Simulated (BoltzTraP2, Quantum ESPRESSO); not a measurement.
# Strain and the band edges of AgBr

Wanted: volume and shear deformation potentials of AgBr, with elastic constants from the same runs.

Program: Quantum ESPRESSO 7.5. Level of theory: DFT LDA, scalar-relativistic, plane waves, PseudoDojo norm-conserving pseudopotentials. Results are calculated unless marked as measured.

The database entry behind the starting cell differs from later determinations by our own check (about 0.6 % short of the room-temperature cell), so it need not match the best structure at ambient conditions.

**1. The structure**

It takes space group Fm-3m (No. 225, cubic). Conventional cell: a = 5.740 Å, b = 5.740 Å, c = 5.740 Å, α = 90.00°, β = 90.00°, γ = 90.00°. Ag has 6 Br at 2.87 Å nearest. Nearest to Br lie 6 Ag at 2.87 Å. Farther neighbours and most contacts between anions are not listed.

Structure file:

```cif
data_structure
_symmetry_space_group_name_H-M 'P 1'
_symmetry_Int_Tables_number 1
_cell_length_a 4.0590
_cell_length_b 4.0590
_cell_length_c 4.0590
_cell_angle_alpha 60.000
_cell_angle_beta 60.000
_cell_angle_gamma 60.000
_cell_volume 47.29
loop_
_atom_site_label
_atom_site_type_symbol
_atom_site_fract_x
_atom_site_fract_y
_atom_site_fract_z
_atom_site_occupancy
Ag1 Ag 0.00000 0.00000 0.00000 1
Br2 Br 0.50000 0.50000 0.50000 1
```

**2. Ground state**

The self-consistent density of the unstrained cell, on which its band runs build.

The input, scf.in:

```
&CONTROL
  calculation = 'scf'
  prefix      = 'x'
  outdir      = './tmp'
  pseudo_dir  = './pseudo'
  tprnfor     = .true.
  tstress     = .true.
/
&SYSTEM
  ibrav       = 0
  nat         = 2
  ntyp        = 2
  ecutwfc     = 86.0
  occupations = 'fixed'
  nbnd        = 15
/
&ELECTRONS
  conv_thr         = 1.0d-12
  mixing_beta      = 0.7
  electron_maxstep = 100
/
ATOMIC_SPECIES
 Ag    107.8682  Ag.upf
 Br     79.9040  Br.upf
CELL_PARAMETERS angstrom
     0.000000000    2.870150000    2.870150000
     2.870150000    0.000000000    2.870150000
     2.870150000    2.870150000    0.000000000
ATOMIC_POSITIONS crystal
 Ag     0.000000000   0.000000000   0.000000000
 Br     0.500000000   0.500000000   0.500000000
K_POINTS automatic
 10 10 10 0 0 0
```

The run is started by

```bash
$ OMP_NUM_THREADS=1 mpirun -n 8 pw.x -nk 8 -in scf.in > scf.out
```

What it wrote:

```text
Program PWSCF v.7.5

     This program is part of the open-source Quantum ESPRESSO suite
     for quantum simulation of materials; please cite
         "P. Giannozzi et al., J. Phys.:Condens. Matter 21 395502 (2009);
         "P. Giannozzi et al., J. Phys.:Condens. Matter 29 465901 (2017);
         "P. Giannozzi et al., J. Chem. Phys. 152 154105 (2020);
     in publications or presentations arising from this work. More details at

     Message from routine setup:
[...]
Total force =     0.000000     Total SCF correction =     0.000000

     Computing stress (Cartesian axis) and pressure

          total   stress  (Ry/bohr**3)                   (kbar)     P=      -42.48
  -0.00028876  -0.00000000  -0.00000000          -42.48       -0.00       -0.00
  -0.00000000  -0.00028876  -0.00000000           -0.00      -42.48       -0.00
  -0.00000000  -0.00000000  -0.00028876           -0.00       -0.00      -42.48

     Writing all to output data dir ./tmp/x.save/ :
     XML data file, charge density, pseudopotentials, collected wavefunctions

   JOB DONE.
[key lines of the parts left out:]
!    total energy              =    -341.56992227 Ry
convergence has been achieved in  10 iterations
```

The job ended after 18 s (8 MPI ranks of Arm Neoverse N1, shared host; peak memory 0.08 GiB; 2.4 min of CPU time).

This step gave:

| Item | Value |
| --- | --- |
| free energy | -4647.2955 eV |
| energy per atom | -2323.6478 eV |
| volume per atom | 23.64 Å³ |
| pressure | -4.248 GPa |
| gap on the ground-state mesh | 0.3754 eV |

At this level the gap is 0.38 eV on the k-mesh of the self-consistent run, which can miss the band edges.

**3. Curvature at the band edges**

The curvature is taken from levels at small steps around each extremum, in 13 directions and at two step lengths.

The input, bands.in:

```
&CONTROL
  verbosity = 'high'
  calculation = 'bands'
  prefix      = 'x'
  outdir      = './tmp'
  pseudo_dir  = './pseudo'
/
&SYSTEM
  nbnd = 21
  ibrav       = 0
  nat         = 2
  ntyp        = 2
  ecutwfc     = 86.0
  occupations = 'fixed'
/
&ELECTRONS
  diago_full_acc = .true.
  diago_thr_init = 1.0d-9
  conv_thr         = 1.0d-12
  mixing_beta      = 0.7
  electron_maxstep = 100
/
ATOMIC_SPECIES
 Ag    107.8682  Ag.upf
 Br     79.9040  Br.upf
CELL_PARAMETERS angstrom
     0.000000000    2.870150000    2.870150000
     2.870150000    0.000000000    2.870150000
     2.870150000    2.870150000    0.000000000
ATOMIC_POSITIONS crystal
 Ag     0.000000000   0.000000000   0.000000000
 Br     0.500000000   0.500000000   0.500000000
K_POINTS crystal
 159
   0.000000000  0.000000000  0.000000000 1
   0.000000000  0.003654388  0.003654388 1
   0.003654388  0.000000000  0.003654388 1
   0.003654388  0.003654388  0.000000000 1
   0.002584043  0.002584043  0.005168086 1
  -0.002584043  0.002584043  0.000000000 1
   0.002584043  0.005168086  0.002584043 1
  -0.002584043  0.000000000  0.002584043 1
      [... 151 more points cut here ...]
```

The run is started by

```bash
$ OMP_NUM_THREADS=1 mpirun -n 8 pw.x -nk 8 -in bands.in > bands.out
```

What it wrote:

```text
[banner, memory and clock lines left out]
Program PWSCF v.7.5

     Atomic positions and unit cell read from directory:
     ./tmp/x.save/

     Message from routine setup:
     using ibrav=0 with symmetry is DISCOURAGED, use correct ibrav instead

     G-vector sticks info

     bravais-lattice index     =            0
     lattice parameter (alat)  =       7.6704  a.u.
     unit-cell volume          =     319.1100 (a.u.)^3
     number of atoms/cell      =            2
     number of atomic types    =            2
     number of electrons       =        26.00
[...]
17.7733  18.8448  19.4375  19.4468  19.4468

          k =-0.0000 0.0052 0.0000 (  4285 PWs)   bands (ev):

[...]
17.7733  18.8448  19.4375  19.4468  19.4468

          k = 0.0000-0.0000 0.0052 (  4285 PWs)   bands (ev):

[...]
17.7733  18.8448  19.4375  19.4468  19.4468

     [... levels at further points cut ...]
          k =-0.3237-0.3834 0.3237 (  4312 PWs)   bands (ev):

   -82.0869 -45.6793 -45.6779 -45.6779  -6.7698   2.5806   3.6992   3.7080
     5.3745   5.3816   5.7185   7.8527   7.8762  11.5060  13.8963  14.5728
    14.8607  19.9116  21.1441  21.1515  22.1829

     XML data file, pseudopotentials, collected wavefunctions
```

It took 31 s on 8 MPI ranks; peak memory 0.08 GiB.

This step gave:

| Item | Value |
| --- | --- |
| gap | 0.3753 eV |
| least direct gap at the extrema | 2.307 eV |

Principal masses from central differences at 0.008 and 0.03 1/Å; none where several bands meet, where no mass tensor could be fitted or where the gap at the point is too small for a parabola; 0.04 and 0.08 1/Å away from Γ, where the plane-wave count jumps with k. Band extrema:

```
      band  point  k1   k2   k3  valleys in the zone  degeneracy  E - E_VBM (eV)  direct gap there (eV)  m1 (m_e)  m2 (m_e)  m3 (m_e)  DOS mass of one valley (m_e)  conductivity mass (m_e)  non-parabolicity (1/eV)
conduction      Γ   0    0    0                    1           1          0.3753                  2.307     0.174     0.174     0.174                         0.174                    0.174                        -
conduction      X   0  0.5  0.5                    3           1           1.344                  3.684     0.304     0.304     0.457                         0.348                    0.342                        -
   valence      L   0    0  0.5                    4           2               0                  3.499         -         -         -                             -                        -                        -
```

The refined gap is 0.375 eV, within a few meV of the value on the ground-state mesh.

**4. Ground state of the strained cell: uniform, +1 %**

Uniform scaling of the cell gives the volume potentials and the stiffness against it.

The cell differs from the one that the last finished run ended in (a 4.059 → 4.100 Å, b 4.059 → 4.100 Å, c 4.059 → 4.100 Å).

Edit scf.in of step 2 so:

```diff
@@ -17,3 +17,3 @@
 &ELECTRONS
-  conv_thr         = 1.0d-12
+  conv_thr         = 1.0d-10
   mixing_beta      = 0.7
@@ -25,5 +25,5 @@
 CELL_PARAMETERS angstrom
-     0.000000000    2.870150000    2.870150000
-     2.870150000    0.000000000    2.870150000
-     2.870150000    2.870150000    0.000000000
+     0.000000000    2.898851500    2.898851500
+     2.898851500    0.000000000    2.898851500
+     2.898851500    2.898851500    0.000000000
 ATOMIC_POSITIONS crystal
@@ -32,2 +32,2 @@
 K_POINTS automatic
- 10 10 10 0 0 0
+ 8 8 8 0 0 0
```

The run is started by

```bash
$ OMP_NUM_THREADS=1 mpirun -n 8 pw.x -nk 8 -in scf.in > scf.out
```

What it wrote:

```text
[banner, memory and clock lines left out]
Program PWSCF v.7.5

     Message from routine setup:
     using ibrav=0 with symmetry is DISCOURAGED, use correct ibrav instead

     G-vector sticks info

     bravais-lattice index     =            0
     lattice parameter (alat)  =       7.7471  a.u.
     unit-cell volume          =     328.7793 (a.u.)^3
     number of atoms/cell      =            2
     number of atomic types    =            2
     number of electrons       =        26.00
[...]
atom    2 type  2   force =    -0.00000000   -0.00000000    0.00000000

     Total force =     0.000000     Total SCF correction =     0.000000

     Computing stress (Cartesian axis) and pressure

          total   stress  (Ry/bohr**3)                   (kbar)     P=      -53.28
  -0.00036219  -0.00000000  -0.00000000          -53.28       -0.00       -0.00
  -0.00000000  -0.00036219  -0.00000000           -0.00      -53.28       -0.00
  -0.00000000  -0.00000000  -0.00036219           -0.00       -0.00      -53.28

     XML data file, charge density, pseudopotentials, collected wavefunctions
[key lines of the parts left out:]
!    total energy              =    -341.56676002 Ry
convergence has been achieved in   9 iterations
```

It took 12 s on 8 MPI ranks; peak memory 0.32 GiB; 93 s of CPU time.

The run ends at a pressure of -5.33 GPa.

**5. Strained cell: uniform, +1 %**

The levels at the band extrema in this cell.

The input, bands.in:

```
&CONTROL
  verbosity = 'high'
  calculation = 'bands'
  prefix      = 'x'
  outdir      = './tmp'
  pseudo_dir  = './pseudo'
/
&SYSTEM
  nbnd = 20
  ibrav       = 0
  nat         = 2
  ntyp        = 2
  ecutwfc     = 86.0
  occupations = 'fixed'
/
&ELECTRONS
  diago_full_acc = .true.
  diago_thr_init = 1.0d-9
  conv_thr         = 1.0d-10
  mixing_beta      = 0.7
  electron_maxstep = 100
/
ATOMIC_SPECIES
 Ag    107.8682  Ag.upf
 Br     79.9040  Br.upf
CELL_PARAMETERS angstrom
     0.000000000    2.898851500    2.898851500
     2.898851500    0.000000000    2.898851500
     2.898851500    2.898851500    0.000000000
ATOMIC_POSITIONS crystal
 Ag     0.000000000   0.000000000   0.000000000
 Br     0.500000000   0.500000000   0.500000000
K_POINTS crystal
 5
   0.000000000  0.000000000  0.000000000 1
   0.000000000  0.500000000  0.000000000 1
   0.500000000  0.000000000  0.000000000 1
   0.000000000  0.000000000  0.500000000 1
   0.500000000  0.500000000  0.500000000 1
```

The run is started by

```bash
$ OMP_NUM_THREADS=1 mpirun -n 8 pw.x -nk 8 -in bands.in > bands.out
```

What it wrote:

```text
[banner, memory and clock lines left out]
Program PWSCF v.7.5

     Atomic positions and unit cell read from directory:
     ./tmp/x.save/

     Message from routine setup:
     using ibrav=0 with symmetry is DISCOURAGED, use correct ibrav instead

     Message from routine divide_et_impera:
     suboptimal parallelization: some nodes have no k-points

     G-vector sticks info

     bravais-lattice index     =            0
     lattice parameter (alat)  =       7.7471  a.u.
     unit-cell volume          =     328.7793 (a.u.)^3
     number of atoms/cell      =            2
[...]
14.0630  19.3679  20.6115  20.6115

          k =-0.3536 0.3536 0.3536 (  4446 PWs)   bands (ev):

[...]
14.0630  19.3679  20.6115  20.6115

          k = 0.3536 0.3536-0.3536 (  4446 PWs)   bands (ev):

[...]
14.0630  19.3679  20.6115  20.6115

     [... levels at further points cut ...]
          k = 0.3536 0.3536 0.3536 (  4446 PWs)   bands (ev):

   -82.4839 -46.0754 -46.0741 -46.0741  -7.1177   2.3066   3.3890   3.3890
     4.9856   4.9856   5.3131   7.4209   7.4209  10.9984  13.6159  14.0630
    14.0630  19.3679  20.6115  20.6115

     XML data file, pseudopotentials, collected wavefunctions
```

The job ended after 2.4 s (8 MPI ranks; peak memory 0.32 GiB; 18 s of CPU time).

From the highest filled level of the list; bands 1 to 13 are filled. Levels at the listed points:

```
 k1   k2   k3  band 11 (eV)  band 12 (eV)  band 13 (eV)  band 14 (eV)  band 15 (eV)  band 16 (eV)
  0    0    0        -1.826        -1.826        -1.826        0.3818         9.858         9.858
  0  0.5    0        -2.108             0             0         3.577         6.195         6.642
0.5    0    0        -2.108             0             0         3.577         6.195         6.642
  0    0  0.5        -2.108             0             0         3.577         6.195         6.642
0.5  0.5  0.5        -2.108             0             0         3.577         6.195         6.642
```

**6. Ground state of the strained cell: uniform, -1 %**

The same strain reversed: the difference of the two runs gives the linear term.

The cell differs from the one that the last finished run ended in (a 4.100 → 4.018 Å, b 4.100 → 4.018 Å, c 4.100 → 4.018 Å).

Edit scf.in of step 4 so:

```diff
@@ -25,5 +25,5 @@
 CELL_PARAMETERS angstrom
-     0.000000000    2.898851500    2.898851500
-     2.898851500    0.000000000    2.898851500
-     2.898851500    2.898851500    0.000000000
+     0.000000000    2.841448500    2.841448500
+     2.841448500    0.000000000    2.841448500
+     2.841448500    2.841448500    0.000000000
 ATOMIC_POSITIONS crystal
```

The run is started by

```bash
$ OMP_NUM_THREADS=1 mpirun -n 8 pw.x -nk 8 -in scf.in > scf.out
```

What it wrote:

```text
[banner, memory and clock lines left out]
Program PWSCF v.7.5

     Message from routine setup:
     using ibrav=0 with symmetry is DISCOURAGED, use correct ibrav instead

     G-vector sticks info

     bravais-lattice index     =            0
     lattice parameter (alat)  =       7.5937  a.u.
     unit-cell volume          =     309.6321 (a.u.)^3
     number of atoms/cell      =            2
     number of atomic types    =            2
     number of electrons       =        26.00
[...]
atom    2 type  2   force =     0.00000000    0.00000000    0.00000000

     Total force =     0.000000     Total SCF correction =     0.000000

     Computing stress (Cartesian axis) and pressure

          total   stress  (Ry/bohr**3)                   (kbar)     P=      -29.34
  -0.00019945   0.00000000   0.00000000          -29.34        0.00        0.00
   0.00000000  -0.00019945  -0.00000000            0.00      -29.34       -0.00
   0.00000000  -0.00000000  -0.00019945            0.00       -0.00      -29.34

     XML data file, charge density, pseudopotentials, collected wavefunctions
[key lines of the parts left out:]
!    total energy              =    -341.57223120 Ry
convergence has been achieved in   9 iterations
```

Elapsed: 11 s, on 8 MPI ranks; peak memory 0.32 GiB.

The run ends at a pressure of -2.93 GPa.

**7. Strained cell: uniform, -1 %**

Edit bands.in of step 5 so:

```diff
@@ -26,5 +26,5 @@
 CELL_PARAMETERS angstrom
-     0.000000000    2.898851500    2.898851500
-     2.898851500    0.000000000    2.898851500
-     2.898851500    2.898851500    0.000000000
+     0.000000000    2.841448500    2.841448500
+     2.841448500    0.000000000    2.841448500
+     2.841448500    2.841448500    0.000000000
 ATOMIC_POSITIONS crystal
```

The run is started by

```bash
$ OMP_NUM_THREADS=1 mpirun -n 8 pw.x -nk 8 -in bands.in > bands.out
```

What it wrote:

```text
[banner, memory and clock lines left out]
Program PWSCF v.7.5

     Atomic positions and unit cell read from directory:
     ./tmp/x.save/

     Message from routine setup:
     using ibrav=0 with symmetry is DISCOURAGED, use correct ibrav instead

     Message from routine divide_et_impera:
     suboptimal parallelization: some nodes have no k-points

     G-vector sticks info

     bravais-lattice index     =            0
     lattice parameter (alat)  =       7.5937  a.u.
     unit-cell volume          =     309.6321 (a.u.)^3
     number of atoms/cell      =            2
[...]
14.9902  20.5349  21.6766  21.6766

          k =-0.3536 0.3536 0.3536 (  4164 PWs)   bands (ev):

[...]
14.9902  20.5349  21.6766  21.6766

          k = 0.3536 0.3536-0.3536 (  4164 PWs)   bands (ev):

[...]
14.9902  20.5349  21.6766  21.6766

     [... levels at further points cut ...]
          k = 0.3536 0.3536 0.3536 (  4164 PWs)   bands (ev):

   -81.6758 -45.2695 -45.2678 -45.2678  -6.4076   2.8217   4.0176   4.0176
     5.7881   5.7881   6.1456   8.4371   8.4371  11.8523  14.9704  14.9704
    14.9902  20.5349  21.6766  21.6766

     XML data file, pseudopotentials, collected wavefunctions
```

Elapsed: 2.1 s, on 8 MPI ranks; peak memory 0.32 GiB; 16 s of CPU time.

From the highest filled level of the list; bands 1 to 13 are filled. Levels at the listed points:

```
 k1   k2   k3  band 11 (eV)  band 12 (eV)  band 13 (eV)  band 14 (eV)  band 15 (eV)  band 16 (eV)
  0    0    0        -2.042        -2.042        -2.042        0.3728         9.853         9.853
  0  0.5    0        -2.292             0             0         3.415         6.533         6.533
0.5    0    0        -2.292             0             0         3.415         6.533         6.533
  0    0  0.5        -2.292             0             0         3.415         6.533         6.533
0.5  0.5  0.5        -2.292             0             0         3.415         6.533         6.533
```

**8. Ground state of the strained cell: along z, +1 %**

A stretch along z lowers the symmetry: it can split degenerate edges and shift valleys on the z axis against those on x and y.

The cell differs from the one that the last finished run ended in (a 4.018 → 4.079 Å, b 4.018 → 4.079 Å, c 4.018 → 4.059 Å, γ 60.0 → 59.7°).

Edit scf.in of step 6 so:

```diff
@@ -25,5 +25,5 @@
 CELL_PARAMETERS angstrom
-     0.000000000    2.841448500    2.841448500
-     2.841448500    0.000000000    2.841448500
-     2.841448500    2.841448500    0.000000000
+     0.000000000    2.870150000    2.898851500
+     2.870150000    0.000000000    2.898851500
+     2.870150000    2.870150000    0.000000000
 ATOMIC_POSITIONS crystal
```

The run is started by

```bash
$ OMP_NUM_THREADS=1 mpirun -n 8 pw.x -nk 8 -in scf.in > scf.out
```

What it wrote:

```text
[banner, memory and clock lines left out]
Program PWSCF v.7.5

     Message from routine setup:
     using ibrav=0 with symmetry is DISCOURAGED, use correct ibrav instead

     G-vector sticks info

     bravais-lattice index     =            0
     lattice parameter (alat)  =       7.7089  a.u.
     unit-cell volume          =     322.3011 (a.u.)^3
     number of atoms/cell      =            2
     number of atomic types    =            2
     number of electrons       =        26.00
[...]
atom    2 type  2   force =     0.00000000    0.00000000    0.00000000

     Total force =     0.000000     Total SCF correction =     0.000000

     Computing stress (Cartesian axis) and pressure

          total   stress  (Ry/bohr**3)                   (kbar)     P=      -46.20
  -0.00031052   0.00000000   0.00000000          -45.68        0.00        0.00
  -0.00000000  -0.00031052  -0.00000000           -0.00      -45.68       -0.00
  -0.00000000   0.00000000  -0.00032108           -0.00        0.00      -47.23

     XML data file, charge density, pseudopotentials, collected wavefunctions
[key lines of the parts left out:]
!    total energy              =    -341.56893968 Ry
convergence has been achieved in   9 iterations
```

Elapsed: 22 s, on 8 MPI ranks; peak memory 0.32 GiB; 2.9 min of CPU time.

The run ends at a pressure of -4.62 GPa.

(Continued in part 2 of 2.)

[Launcher and loader lines and one remark on files are left out of these logs.]

[Logs are printed without paths, hosts, clocks, repeated set-up lines and the standing remarks that a program may print on its own settings, such as how far it seeks lower states.]

[Hosts, paths, dates, database ids (printed as entryN), source tags and the programs' standing remarks are cut or masked in the printed files.]
